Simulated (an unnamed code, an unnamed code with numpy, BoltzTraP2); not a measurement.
**What limits the mobility in LiF (Griceite)**

Symmetry: Fm-3m, No. 225, cubic system. The conventional cell has a = 4.028 Å, b = 4.028 Å, c = 4.028 Å, α = 90.00°, β = 90.00°, γ = 90.00°. Li has 6 F at 2.01 Å nearest. Nearest to F lie 6 Li at 2.01 Å. Farther neighbours and most contacts between anions are not listed.

```yaml
method: DFT LDA, scalar-relativistic, plane waves, PAW
program: the unnamed code and the unnamed code with numpy post-processing
settings_of_one_run: cutoff 420 eV, 10×10×10 k-mesh, fixed occupations
cost: 3 runs, 3.6 s in all on 4 threads of Arm Neoverse V2, shared host (the runs of this entry)
notes: The continuum model cannot tell whether a carrier traps itself on a few atoms, as holes do in many halides and oxides. These are closed-form models on parabolic, isotropic bands, good for trends. They leave out intervalley, optical deformation and piezoelectric scattering, so where polar coupling is weak the mobilities can be several times too high, for holes up to ten times. Semilocal functionals usually give gaps that are too small, and light masses that are too light along with them. The cell is held at the given size, where this functional leaves a pressure of -6.5 GPa; gaps, masses and elastic constants belong to that cell.
electron_polaron: α = 4.98, binding 416 meV, Hellwarth mobility (polar modes) 3.55 cm²/Vs at 300 K
hole_polaron: α = 10.3, binding 1090 meV, Hellwarth mobility (polar modes) 0.433 cm²/Vs at 300 K
electron_hydrogenic_level: 87.8 meV, effective-mass donor or acceptor, conductivity mass and static constant
electron_bohr_radius: 6.95 Å
```

The electron couples with intermediate strength. The hole couples strongly (α over 6): the continuum model fails near the lattice spacing, and a small polaron is likely.

[Launcher and loader lines and one remark on files are left out of these logs.]

[Logs are printed without paths, hosts, clocks, repeated set-up lines and the standing remarks that a program may print on its own settings, such as how far it seeks lower states.]

[Hosts, paths, dates, database ids (printed as entryN), source tags and the programs' standing remarks are cut or masked in the printed files.]
